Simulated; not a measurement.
## I_O in MgO (Fm-3m), charge 0

Wanted: the geometry of I_O at charge 0 in MgO (Fm-3m), and the states that it brings. We take a cell of 54 host atoms with 1 O taken out and 1 I put in.

Program: an electronic-structure code. Level of theory: plane-wave PAW DFT, r2SCAN; relaxation and single points of a defect supercell. Results are calculated unless marked as measured.

## 1. The starting structure

The cell holds 54 atoms: 27 Mg, 26 O and 1 I. Cell: a = 8.925 Å, b = 8.925 Å, c = 8.925 Å, α = 60.0°, β = 60.0°, γ = 60.0°. It derives from MgO (space group Fm-3m). Nearest the centre at fractional (0.500, 0.500, 0.500): I28 at 0.00 Å, Mg47 at 2.10 Å, Mg51 at 2.10 Å, Mg35 at 2.10 Å, Mg45 at 2.10 Å, Mg29 at 2.10 Å, Mg33 at 2.10 Å, O30 at 2.98 Å.

Screening for the image-charge correction: ε∞ = 3.24, ε0 = 10.37, from a response run on this crystal (DFPT, PBEsol) at that run's own cell.

The cell's shortest repeat is 8.9 Å.

The total moment is held at 1 μB.

## 2. Geometry, r2SCAN

Random displacements of about 0.05 Å break the site symmetry at the start, so that the relaxation can reach a distorted minimum if there is one. Forces are taken at one point at (¼, ¼, ¼). The electron count is odd, so at least one spin is unpaired; this run locks the moment at 1 μB.

File q0_M1.relax/input.yaml:

```yaml
crystal:
  lattice:
    - [0.0, 6.31124291, 6.31124291]
    - [6.31124291, 0.0, 6.31124291]
    - [6.31124291, 6.31124291, 0.0]
  atoms:
    - { symbol: Mg, position: [0.0, 0.0, 0.0] }
    - { symbol: O, position: [0.16666667, 0.16666667, 0.16666667] }
    - { symbol: Mg, position: [0.0, 0.0, 0.33333333] }
    - { symbol: O, position: [0.16666667, 0.16666667, 0.5] }
    - { symbol: Mg, position: [0.0, 0.0, 0.66666667] }
    - { symbol: O, position: [0.16666667, 0.16666667, 0.83333333] }
    - { symbol: Mg, position: [0.0, 0.33333333, 0.0] }
    - { symbol: O, position: [0.16666667, 0.5, 0.16666667] }
    - { symbol: Mg, position: [0.0, 0.33333333, 0.33333333] }
    - { symbol: O, position: [0.16666667, 0.5, 0.5] }
    - { symbol: Mg, position: [0.0, 0.33333333, 0.66666667] }
    - { symbol: O, position: [0.16666667, 0.5, 0.83333333] }
    - { symbol: Mg, position: [0.0, 0.66666667, 0.0] }
    - { symbol: O, position: [0.16666667, 0.83333333, 0.16666667] }
    - { symbol: Mg, position: [0.0, 0.66666667, 0.33333333] }
    - { symbol: O, position: [0.16666667, 0.83333333, 0.5] }
    - { symbol: Mg, position: [0.0, 0.66666667, 0.66666667] }
    - { symbol: O, position: [0.16666667, 0.83333333, 0.83333333] }
    - { symbol: Mg, position: [0.33333333, 0.0, 0.0] }
    - { symbol: O, position: [0.5, 0.16666667, 0.16666667] }
    - { symbol: Mg, position: [0.33333333, 0.0, 0.33333333] }
    - { symbol: O, position: [0.5, 0.16666667, 0.5] }
    - { symbol: Mg, position: [0.33333333, 0.0, 0.66666667] }
    - { symbol: O, position: [0.5, 0.16666667, 0.83333333] }
    - { symbol: Mg, position: [0.33333333, 0.33333333, 0.0] }
    - { symbol: O, position: [0.5, 0.5, 0.16666667] }
    - { symbol: Mg, position: [0.33333333, 0.33333333, 0.33333333] }
    - { symbol: I, position: [0.5, 0.5, 0.5] }
    - { symbol: Mg, position: [0.33333333, 0.33333333, 0.66666667] }
    - { symbol: O, position: [0.5, 0.5, 0.83333333] }
    - { symbol: Mg, position: [0.33333333, 0.66666667, 0.0] }
    - { symbol: O, position: [0.5, 0.83333333, 0.16666667] }
    - { symbol: Mg, position: [0.33333333, 0.66666667, 0.33333333] }
    - { symbol: O, position: [0.5, 0.83333333, 0.5] }
    - { symbol: Mg, position: [0.33333333, 0.66666667, 0.66666667] }
    - { symbol: O, position: [0.5, 0.83333333, 0.83333333] }
    - { symbol: Mg, position: [0.66666667, 0.0, 0.0] }
    - { symbol: O, position: [0.83333333, 0.16666667, 0.16666667] }
    - { symbol: Mg, position: [0.66666667, 0.0, 0.33333333] }
    - { symbol: O, position: [0.83333333, 0.16666667, 0.5] }
    - { symbol: Mg, position: [0.66666667, 0.0, 0.66666667] }
    - { symbol: O, position: [0.83333333, 0.16666667, 0.83333333] }
    - { symbol: Mg, position: [0.66666667, 0.33333333, 0.0] }
    - { symbol: O, position: [0.83333333, 0.5, 0.16666667] }
    - { symbol: Mg, position: [0.66666667, 0.33333333, 0.33333333] }
    - { symbol: O, position: [0.83333333, 0.5, 0.5] }
    - { symbol: Mg, position: [0.66666667, 0.33333333, 0.66666667] }
    - { symbol: O, position: [0.83333333, 0.5, 0.83333333] }
    - { symbol: Mg, position: [0.66666667, 0.66666667, 0.0] }
    - { symbol: O, position: [0.83333333, 0.83333333, 0.16666667] }
    - { symbol: Mg, position: [0.66666667, 0.66666667, 0.33333333] }
    - { symbol: O, position: [0.83333333, 0.83333333, 0.5] }
    - { symbol: Mg, position: [0.66666667, 0.66666667, 0.66666667] }
    - { symbol: O, position: [0.83333333, 0.83333333, 0.83333333] }
  host:
    repeats: [3, 3, 3]
    atoms:
      - { symbol: Mg, position: [0.0, 0.0, 0.0] }
      - { symbol: O, position: [0.5, 0.5, 0.5] }
basis:
  ecutwfc: 500
  xc_grid: 2
hamiltonian:
  xc: r2scan
  pseudopotentials: { kind: paw, paw: { folder: soft_1 } }
kpoints:
  mp_grid: { grid: [1, 1, 1], shift: [0.25, 0.25, 0.25] }
magnetization:
  spin_polarized: true
  initial_magnetization: 1
  spin_locking: { lock_magnetization: hard }
scf:
  occupations: { method: fixed }
  max_iter: 60
output:
  forces: true
  charged_corrections:
    epsilon: 3.24
    static_epsilon: 10.37
    defect_position: [0.5, 0.5, 0.5]
relax:
  f_tol: 0.02
  max_steps: 80
  random_displacement: { amplitude: 0.05, seed: 3 }
checkpoint:
  write: "../q0_M1.relax.run"
  compress: false
  write_wavefunctions: true
  write_every: 100000
```

The run is started by

```sh
$ dft run input.yaml --threads 4 --pin off --max-ram 7536MiB --backend cpu --events-out ev --progress --plain --runs-dir out
```

Numbers of over 12 decimals in the logs are rounded to 6 here.

What it wrote:

```text
[... repeated set-up lines and file paths are left out, and long positions are rounded to six places ...]
Warning: This run holds its total moment fixed (magnetization.spin_locking.lock_magnetization: hard) and mixes its density by anderson or broyden (scf.mixing.algorithm, typed or taken by auto). [...]
Engine: dft, aarch64-unknown-linux-gnu
Pseudopotentials: kind: paw
Pseudopotential: Mg, paw, valence charge 10, recommended cutoff 500 eV (meta_gga), soft_1/Mg.paw
Pseudopotential: O, paw, valence charge 6, recommended cutoff 500 eV (meta_gga), soft_1/O.paw
Pseudopotential: I, paw, valence charge 17, recommended cutoff 500 eV (meta_gga), soft_1/I.paw
Functional definition: r2SCAN
  parameter k0 = 0.174
  parameter k1 = 0.065
  parameter a1 = 4.9479
  exchange = r2scan_x(k0 = k0, k1 = k1, a1 = a1)
  correlation = r2scan_c
Crystal: 54 atoms, lattice volume = 502.776 Å³
Basis set: ecut = 500 eV, 12675 PW (Γ), exchange–correlation on 144×144×144 points (8 copies of the dense FFT grid, shifted against one another)
Bands: 276, of which v1, the nominal top of the filled ones, is band 222 counted from 1 (221 counted from 0)
Symmetry: 1 space group operations
k-points: 1
Non-local potential: Mg, projectors of the file, l = 0: 3, l = 1: 2, l = 2: 1
Non-local potential: O, projectors of the file, l = 0: 2, l = 1: 2, l = 2: 1
Non-local potential: I, projectors of the file, l = 0: 2, l = 1: 2, l = 2: 2, l = 3: 1
PAW form: soft (Blöchl's): semilocal exchange-correlation on the pseudo side does not see the compensation charge
PAW frozen core: Mg, regenerated for the run's functional (the file was generated under x = pbe(κ = 0.804, μ = 0.219515), c = pbe(β = 0.066725))
PAW frozen core: O, regenerated for the run's functional (the file was generated under x = pbe(κ = 0.804, μ = 0.219515), c = pbe(β = 0.066725))
PAW frozen core: I, regenerated for the run's functional (the file was generated under x = pbe(κ = 0.804, μ = 0.219515), c = pbe(β = 0.066725))
PAW one-centre angular grid: Mg, 302 points (default); XC on 224 Gauss nodes
PAW one-centre angular grid: O, 302 points (default); XC on 160 Gauss nodes
PAW one-centre angular grid: I, 590 points (default); XC on 160 Gauss nodes
Initial density: superposition of atomic densities (chi_scale 0.1, normalization cell, long waves kept (reshape's long-wave potential 0.33 eV rms))
Starting moments: Σ|m| = 1 μB on 54 of 54 sites
Initial wavefunctions: pseudopotential atomic-orbital guess
Functional: x = r2scan, c = r2scan; τ floored in thin density (d = 2e-4 eV/Å³)
SCF iter   1: F=—  HF=-74378.571447 eV  |F-HF|=—  |Δ(HF+E_count)|=         —  Δρ=4.04e-2 (↑3.65e-2 ↓4.04e-2)  dr2=1.58e1  dr2_τ=4.61e-1  dr2_m=2.17e-2  M=1.000 μB ∫|m|=1.002 μB  β_m=1.20  ethr=3.10e-3  ⟨swp⟩=6.0  Hψ=1703  notcnv=0  defer=104
preconditioner: auto → Resta (q_TF=auto, 2.671 Å⁻¹)  ε∞=3.1  [insulator: Δε(μ)=0.606 eV  Ē_g=16.701 eV  n_scr=168 (ndim 8)  ℏωp=24.3 eV  f_vac=0.000  ε∞_Penn≈3.1]
spin=Collinear: Resta preconditioning applied to the charge; magnetization (m = ρ↑ − ρ↓) channel mixes plain (no charge-response kernel on spin).
SCF iter   2: F=—  HF=-74384.496023 eV  |F-HF|=—  |Δ(HF+E_count)|=    5.92e0  Δρ=2.72e-2 (↑2.72e-2 ↓2.66e-2)  dr2=8.42e0  dr2_τ=7.89e-2  dr2_m=8.46e-4  M=1.000 μB ∫|m|=1.040 μB  β_m=1.20  ethr=3.10e-3  ⟨swp⟩=3.0  Hψ=978  notcnv=0  defer=102  κ⁻¹=1.0e0(r=1)
SCF iter   3: F=—  HF=-74388.359835 eV  |F-HF|=—  |Δ(HF+E_count)|=    3.86e0  Δρ=8.90e-3 (↑8.26e-3 ↓8.90e-3)  dr2=9.87e-1  dr2_τ=1.92e-2  dr2_m=3.91e-3  M=1.000 μB ∫|m|=1.040 μB  β_m=1.20  ethr=1.90e-3  ⟨swp⟩=2.0  Hψ=869  notcnv=0  defer=102  κ⁻¹=1.0e-1(r=2)
SCF iter   4: F=—  HF=-74389.305224 eV  |F-HF|=—  |Δ(HF+E_count)|=   9.45e-1  Δρ=4.27e-3 (↑3.96e-3 ↓4.27e-3)  dr2=1.41e-1  dr2_τ=2.76e-3  dr2_m=7.93e-4  M=1.000 μB ∫|m|=1.035 μB  β_m=1.20  ethr=2.23e-4  ⟨swp⟩=2.5  Hψ=914  notcnv=0  defer=105  κ⁻¹=7.6e-3(r=3)
SCF iter   5: F=—  HF=-74389.354232 eV  |F-HF|=—  |Δ(HF+E_count)|=   4.90e-2  Δρ=1.68e-3 (↑1.68e-3 ↓1.41e-3)  dr2=2.04e-2  dr2_τ=3.72e-4  dr2_m=9.39e-4  M=1.000 μB ∫|m|=1.030 μB  β_m=1.20  ethr=3.19e-5  ⟨swp⟩=3.0  Hψ=902  notcnv=0  defer=105  κ⁻¹=3.0e-3(r=4)
SCF iter   6: F=—  HF=-74389.370637 eV  |F-HF|=—  |Δ(HF+E_count)|=   1.64e-2  Δρ=4.81e-4 (↑4.81e-4 ↓4.80e-4)  dr2=2.00e-3  dr2_τ=6.28e-5  dr2_m=1.54e-5  M=1.000 μB ∫|m|=1.030 μB  β_m=1.20  ethr=4.61e-6  ⟨swp⟩=2.0  Hψ=898  notcnv=0  defer=105  κ⁻¹=2.3e-4(r=5)
SCF iter   7: F=—  HF=-74389.375368 eV  |F-HF|=—  |Δ(HF+E_count)|=   4.73e-3  Δρ=2.50e-4 (↑2.50e-4 ↓2.48e-4)  dr2=3.94e-4  dr2_τ=1.73e-5  dr2_m=1.80e-6  M=1.000 μB ∫|m|=1.030 μB  β_m=1.20  ethr=4.52e-7  ⟨swp⟩=2.0  Hψ=898  notcnv=0  defer=105  κ⁻¹=2.4e-5(r=6)
SCF iter   8: F=—  HF=-74389.376763 eV  |F-HF|=—  |Δ(HF+E_count)|=   1.40e-3  Δρ=1.16e-4 (↑1.15e-4 ↓1.16e-4)  dr2=1.03e-4  dr2_τ=3.78e-6  dr2_m=2.56e-7  M=1.000 μB ∫|m|=1.030 μB  β_m=1.20  ethr=8.90e-8  ⟨swp⟩=2.5  Hψ=852  notcnv=0  defer=105  κ⁻¹=6.5e-6(r=7)
SCF iter   9: F=—  HF=-74389.377007 eV  |F-HF|=—  |Δ(HF+E_count)|=   2.44e-4  Δρ=2.58e-5 (↑2.55e-5 ↓2.58e-5)  dr2=5.65e-6  dr2_τ=1.48e-7  dr2_m=1.57e-7  M=1.000 μB ∫|m|=1.030 μB  β_m=1.20  ethr=2.32e-8  ⟨swp⟩=2.0  Hψ=894  notcnv=0  defer=105  κ⁻¹=8.1e-7(r=8)
SCF iter  10: F=—  HF=-74389.377015 eV  |F-HF|=—  |Δ(HF+E_count)|=   7.56e-6  Δρ=1.73e-5 (↑1.73e-5 ↓1.69e-5)  dr2=2.24e-6  dr2_τ=6.18e-8  dr2_m=1.01e-8  M=1.000 μB ∫|m|=1.030 μB  β_m=1.20  ethr=1.27e-9  ⟨swp⟩=3.5  Hψ=1374  notcnv=0  κ⁻¹=1.9e-7(r=8)
SCF iter  11: F=-74389.377024 eV  HF=-74389.377023 eV  |F-HF|=9.32e-7  |Δ(HF+E_count)|=   8.82e-6  Δρ=6.26e-6 (↑6.26e-6 ↓6.16e-6)  dr2=2.66e-7  dr2_τ=1.03e-8  dr2_m=1.24e-8  M=1.000 μB ∫|m|=1.030 μB  ethr=5.05e-10  ⟨swp⟩=3.0  Hψ=1410  notcnv=0
SCF 1 converged in 11 iterations: F = -74389.377024 eV  dr2 = 2.66e-7
  greatest PAW one-centre occupation: 1.000 electrons in one spin orbital (limit 2), on the Mg atom at site 26 (counted from 0), in its partial waves of l = 0
relax step   1: F+E_penalty+E_count = -74389.37702439 eV  Δ(F+E_penalty+E_count) = +0.000e0 eV  max|allowed force component| = 1.364e1 eV/Å  Δτ_max = 0.0000 Å  (11 SCF iters, dr2 threshold 1.00e-5 eV, accepted)
[... the SCF cycles and remarks between the steps are left out from here to the last step ...]
relax step   2: F+E_penalty+E_count = -74397.36379170 eV  Δ(F+E_penalty+E_count) = -7.987e0 eV  max|allowed force component| = 4.640e0 eV/Å  Δτ_max = 0.1949 Å  (7 SCF iters, dr2 threshold 1.00e-4 eV, accepted)
relax step   3: F+E_penalty+E_count = -74399.61720373 eV  Δ(F+E_penalty+E_count) = -2.253e0 eV  max|allowed force component| = 6.820e-1 eV/Å  Δτ_max = 0.2000 Å  (8 SCF iters, dr2 threshold 1.00e-4 eV, accepted)
relax step   4: F+E_penalty+E_count = -74399.94604400 eV  Δ(F+E_penalty+E_count) = -3.288e-1 eV  max|allowed force component| = 9.892e-2 eV/Å  Δτ_max = 0.0634 Å  (7 SCF iters, dr2 threshold 2.91e-5 eV, accepted)
relax step   5: F+E_penalty+E_count = -74399.95084626 eV  Δ(F+E_penalty+E_count) = -4.802e-3 eV  max|allowed force component| = 3.528e-2 eV/Å  Δτ_max = 0.0076 Å  (7 SCF iters, dr2 threshold 6.12e-7 eV, accepted)
SCF iter   1: F=—  HF=-74399.950416 eV  |F-HF|=—  |Δ(HF+E_count)|=         —  Δρ=7.72e-5 (↑7.14e-5 ↓7.72e-5)  dr2=7.46e-5  dr2_τ=1.12e-4  dr2_m=1.54e-7  M=1.000 μB ∫|m|=1.029 μB  β_m=1.20  ethr=8.89e-8  ⟨swp⟩=4.5  Hψ=1146  notcnv=0  defer=105
SCF iter   2: F=—  HF=-74399.950982 eV  |F-HF|=—  |Δ(HF+E_count)|=   5.67e-4  Δρ=5.40e-5 (↑5.40e-5 ↓5.34e-5)  dr2=3.80e-5  dr2_τ=6.10e-7  dr2_m=5.74e-9  M=1.000 μB ∫|m|=1.029 μB  β_m=1.20  ethr=1.68e-8  ⟨swp⟩=2.0  Hψ=917  notcnv=0  defer=105  κ⁻¹=1.0e0(r=1)
SCF iter   3: F=—  HF=-74399.950986 eV  |F-HF|=—  |Δ(HF+E_count)|=   3.94e-6  Δρ=2.41e-5 (↑2.31e-5 ↓2.41e-5)  dr2=7.30e-6  dr2_τ=1.33e-7  dr2_m=1.08e-8  M=1.000 μB ∫|m|=1.029 μB  β_m=1.20  ethr=8.58e-9  ⟨swp⟩=2.0  Hψ=868  notcnv=0  defer=105  κ⁻¹=1.0e-1(r=2)
SCF iter   4: F=—  HF=-74399.950989 eV  |F-HF|=—  |Δ(HF+E_count)|=   2.74e-6  Δρ=5.92e-6 (↑5.60e-6 ↓5.92e-6)  dr2=3.92e-7  dr2_τ=4.19e-9  dr2_m=2.18e-9  M=1.000 μB ∫|m|=1.029 μB  β_m=1.20  ethr=1.65e-9  ⟨swp⟩=2.5  Hψ=901  notcnv=0  defer=105  κ⁻¹=1.4e-3(r=3)
SCF iter   5: F=—  HF=-74399.950989 eV  |F-HF|=—  |Δ(HF+E_count)|=   1.67e-7  Δρ=3.35e-6 (↑3.35e-6 ↓2.74e-6)  dr2=1.04e-7  dr2_τ=1.23e-9  dr2_m=2.25e-9  M=1.000 μB ∫|m|=1.029 μB  β_m=1.20  ethr=2.26e-11  ⟨swp⟩=4.0  Hψ=1448  notcnv=0  κ⁻¹=5.5e-4(r=4)
SCF iter   6: F=-74399.950989 eV  HF=-74399.950989 eV  |F-HF|=5.43e-9  |Δ(HF+E_count)|=   4.64e-8  Δρ=1.71e-6 (↑1.43e-6 ↓1.71e-6)  dr2=2.86e-8  dr2_τ=4.11e-10  dr2_m=2.33e-10  M=1.000 μB ∫|m|=1.029 μB  ethr=2.26e-11  ⟨swp⟩=3.0  Hψ=1412  notcnv=0
SCF 6 converged in 6 iterations: F = -74399.950989 eV  dr2 = 2.86e-8
relax step   6: F+E_penalty+E_count = -74399.95098924 eV  Δ(F+E_penalty+E_count) = -1.430e-4 eV  max|allowed force component| = 4.038e-3 eV/Å  Δτ_max = 0.0016 Å  (6 SCF iters, accepted)
NSCF: frozen V_eff on 1 k-points
the band table was solved once a step of the walk had ended and its energy, with any forces and stress, was formed, with the checks that follow a solve (2293 applications of the Hamiltonian). They found nothing against the state; [...]
iter 1 solved again at ethr=6.43e-12 eV; its pass at ethr=3.10e-3 eV (dr2=2.85e-8 eV) is discarded
SCF iter   1: F=—  HF=-74399.950989 eV  |F-HF|=—  |Δ(HF+E_count)|=         —  Δρ=1.71e-6 (↑1.43e-6 ↓1.71e-6)  dr2=2.86e-8  dr2_τ=4.11e-10  dr2_m=2.33e-10  M=1.000 μB ∫|m|=1.029 μB  β_m=1.20  ethr=6.43e-12  ⟨swp⟩=1.0  Hψ=1536  notcnv=0
SCF iter   2: F=-74399.950989 eV  HF=-74399.950989 eV  |F-HF|=4.63e-9  |Δ(HF+E_count)|=   4.45e-9  Δρ=1.16e-6 (↑1.16e-6 ↓1.11e-6)  dr2=1.51e-8  dr2_τ=2.18e-10  dr2_m=1.11e-11  M=1.000 μB ∫|m|=1.029 μB  ethr=6.43e-12  ⟨swp⟩=2.0  Hψ=1003  notcnv=0
SCF 7 converged in 2 iterations: F = -74399.950989 eV  dr2 = 1.51e-8
NSCF: frozen V_eff on 1 k-points
the band table was solved once a step of the walk had ended and its energy, with any forces and stress, was formed, with the checks that follow a solve (1669 applications of the Hamiltonian). They found nothing against the state; [...]
SCF converged after 2 iterations
Stability not checked: this state was not tested for a lower state beside it, because the mixer in use, unlike msr1, does not test its closes by its own steps (another_mixer; see scf.mixing.algorithm and scf.lower_state_search)
Magnetization: 1.0000 μB (222.0000 up, 221.0000 down)
Absolute magnetization: 1.0288 μB (∫|ρ↑−ρ↓|, with the PAW one-centre terms)
Spin contamination: 0.0002 ħ² per cell (⟨S²⟩ above its minimum at these occupations)
Per-site moments (μB) at R_I (Å): [(0.00337457, 0.834267), (0.010880, 0.865567), (0.00583473, 0.853794), [... 51 left out ...]
Free energy (F): -74399.950989 eV
Harris-Foulkes:  -74399.950989 eV  (|F-HF|=4.63e-9)
Internal energy: -74399.950989 eV  (E = F + TS)
E sigma→0 (E₀):  -74399.950989 eV
Fermi energy:    14.582814 (↑ 14.582814, ↓ 8.840943) eV
--- Per-component energies (eV) ---
  E_band       = -8483.787670
  E_kinetic    = 6633.899397
  E_local      = -46490.352262  (includes V_loc(G=0)·N_el)
  E_nonlocal   = 6735.443494
  E_hartree    = 15672.568875
  E_xc         = -2708.844109
  E_vxc        = -3874.329804  (∫ρ·V_xc dr)
  E_paw        = -17310.261246  (= ΣΔE_a)
  E_vpaw       = -3078.770547  (= ΣTr[D̂ρ^β])
  E_aug_tail   = 0.006331  (compensation charges beyond the density's cutoff)
  E_vtau       = 245.177929  (kinetic-family band-sum trace: ∫τ·v_τ [+ j·A + Jᵃ·Aᵃ] dr)
  E_ewald      = -36930.946473
  E_core_change = -1.464997  (= ΣΔE_core)
  E_smearing   = -0.000000  (= −TS)
  E_closure    = 0.000000  (closes the sum)
  Σ components = -74399.950989   (vs F -74399.950989, Δ=0.00e0)
--- Forces (eV/Å), atoms counted from 1 ---
  atom   1  Mg    -0.00005733    -0.00036869     0.00003468
  atom   2  O     -0.00024808    -0.00176932    -0.00000226
  [... 25 atoms left out ...]
  atom  28  I     -0.00021039     0.00013379    -0.00037760
  atom  29  Mg     0.00030593    -0.00054873    -0.00183019
  [... 3 atoms left out ...]
  atom  33  Mg     0.00024270     0.00035988     0.00007812
  atom  34  O      0.00219021    -0.00454283     0.00094547
  atom  35  Mg    -0.00231459    -0.00034643     0.00035555
  [... 4 atoms left out ...]
  atom  40  O      0.00172916    -0.00266360     0.00074430
  [... 3 atoms left out ...]
  atom  44  O      0.00087885    -0.00022246    -0.00192734
  atom  45  Mg     0.00185398    -0.00077609    -0.00012787
  [... 1 atom left out ...]
  atom  47  Mg     0.00066991    -0.00068969     0.00040689
  [... 3 atoms left out ...]
  atom  51  Mg     0.00071255    -0.00040428     0.00210919
  [... 3 atoms left out ...]
  max |Σ_I F_I| component: 3.33e-2 eV/Å
--- Band table (eV) ---
  k-point 0 ↑: bands = ["-66.8827", "-66.8825", "-66.8821", "-66.8819", [... 268 left out ...] "21.8534", "21.8537", "21.9681", "21.9682"]
  k-point 0 ↓: bands = ["-66.8787", "-66.8784", "-66.8781", "-66.8779", [... 268 left out ...] "21.9387", "21.9390", "22.0399", "22.0401"]
--- Relaxed structure (6 steps of the walk, 6 accepted, 0 SCFs on fresh bases) ---
  F+E_penalty+E_count = -74399.95098924 eV   max|allowed force component| = 4.038e-3 eV/Å
  atoms:
    - { symbol: Mg, position: [-0.000449, 0.000960, -0.000165] }
    - { symbol: O, position: [0.165792, 0.167240, 0.166095] }
    [... 25 atoms left out ...]
    - { symbol: I, position: [0.499547, 0.500971, 0.499835] }
    - { symbol: Mg, position: [0.307986, 0.309403, 0.691342] }
    [... 3 atoms left out ...]
    - { symbol: Mg, position: [0.307979, 0.692486, 0.308263] }
    - { symbol: O, position: [0.499630, 0.838134, 0.499902] }
    - { symbol: Mg, position: [0.308021, 0.692549, 0.691406] }
    [... 4 atoms left out ...]
    - { symbol: O, position: [0.836821, 0.163699, 0.499834] }
    [... 3 atoms left out ...]
    - { symbol: O, position: [0.836812, 0.500997, 0.162543] }
    - { symbol: Mg, position: [0.691076, 0.309397, 0.308256] }
    [... 1 atom left out ...]
    - { symbol: Mg, position: [0.691120, 0.309441, 0.691406] }
    [... 3 atoms left out ...]
    - { symbol: Mg, position: [0.691111, 0.692533, 0.308312] }
    [... 3 atoms left out ...]
```

The job ended after 2.9 min (4 threads of Arm Neoverse V1, shared host; peak memory 2.5 GiB; 11 min of CPU time).

The steps of the relaxation:

| step | energy less that of the first step (eV) | largest force component (eV/Å) |
| --- | --- | --- |
| 1 | 0.0000 | 13.6436 |
| 2 | -7.9868 | 4.6402 |
| 3 | -10.2402 | 0.6820 |
| 4 | -10.5690 | 0.0989 |
| 5 | -10.5738 | 0.0353 |
| 6 | -10.5740 | 0.0040 |

The atoms that moved most (Å, from the sites as typed, ahead of the random displacement, the mean shift of all atoms taken out):

| atom | dx | dy | dz | length |
| --- | --- | --- | --- | --- |
| Mg47 | 0.000 | 0.314 | 0.000 | 0.314 |
| Mg45 | -0.314 | 0.000 | 0.000 | 0.314 |
| Mg35 | 0.314 | 0.000 | 0.000 | 0.314 |
| Mg29 | 0.000 | 0.000 | -0.314 | 0.314 |
| Mg33 | 0.000 | -0.314 | 0.000 | 0.314 |
| Mg51 | 0.000 | 0.000 | 0.314 | 0.314 |
| O42 | 0.001 | 0.081 | 0.001 | 0.081 |
| O38 | -0.081 | -0.001 | -0.001 | 0.081 |

The largest force component ends at 0.0040 eV/Å, within the tolerance of 0.02 eV/Å. The energy fell by 10.57 eV, counted from the randomly displaced start.

Neighbours of I28 at the end:

| atom | distance (Å) |
| --- | --- |
| Mg51 | 2.418 |
| Mg29 | 2.418 |
| Mg33 | 2.418 |
| Mg47 | 2.418 |
| Mg35 | 2.418 |
| Mg45 | 2.418 |
| O46 | 3.010 |
| O30 | 3.010 |
| O22 | 3.010 |
| O34 | 3.010 |
| O26 | 3.010 |
| O10 | 3.010 |
| O24 | 3.010 |
| O40 | 3.010 |
| O12 | 3.010 |
| O44 | 3.010 |

[end of part 1 of 2]

[Logs are printed without paths, hosts, clocks, repeated set-up lines and the standing remarks that a program may print on its own settings, such as how far it seeks lower states.]

[Hosts, paths, dates, database ids (printed as entryN), source tags and the programs' standing remarks are cut or masked in the printed files.]

[A defect's name tells the site on which it was built; relaxed atoms can leave that site.]

[For some hosts the program warned that the k-mesh of the response run may be too coarse for force constants and the static dielectric constant; such warnings are not shown here.]
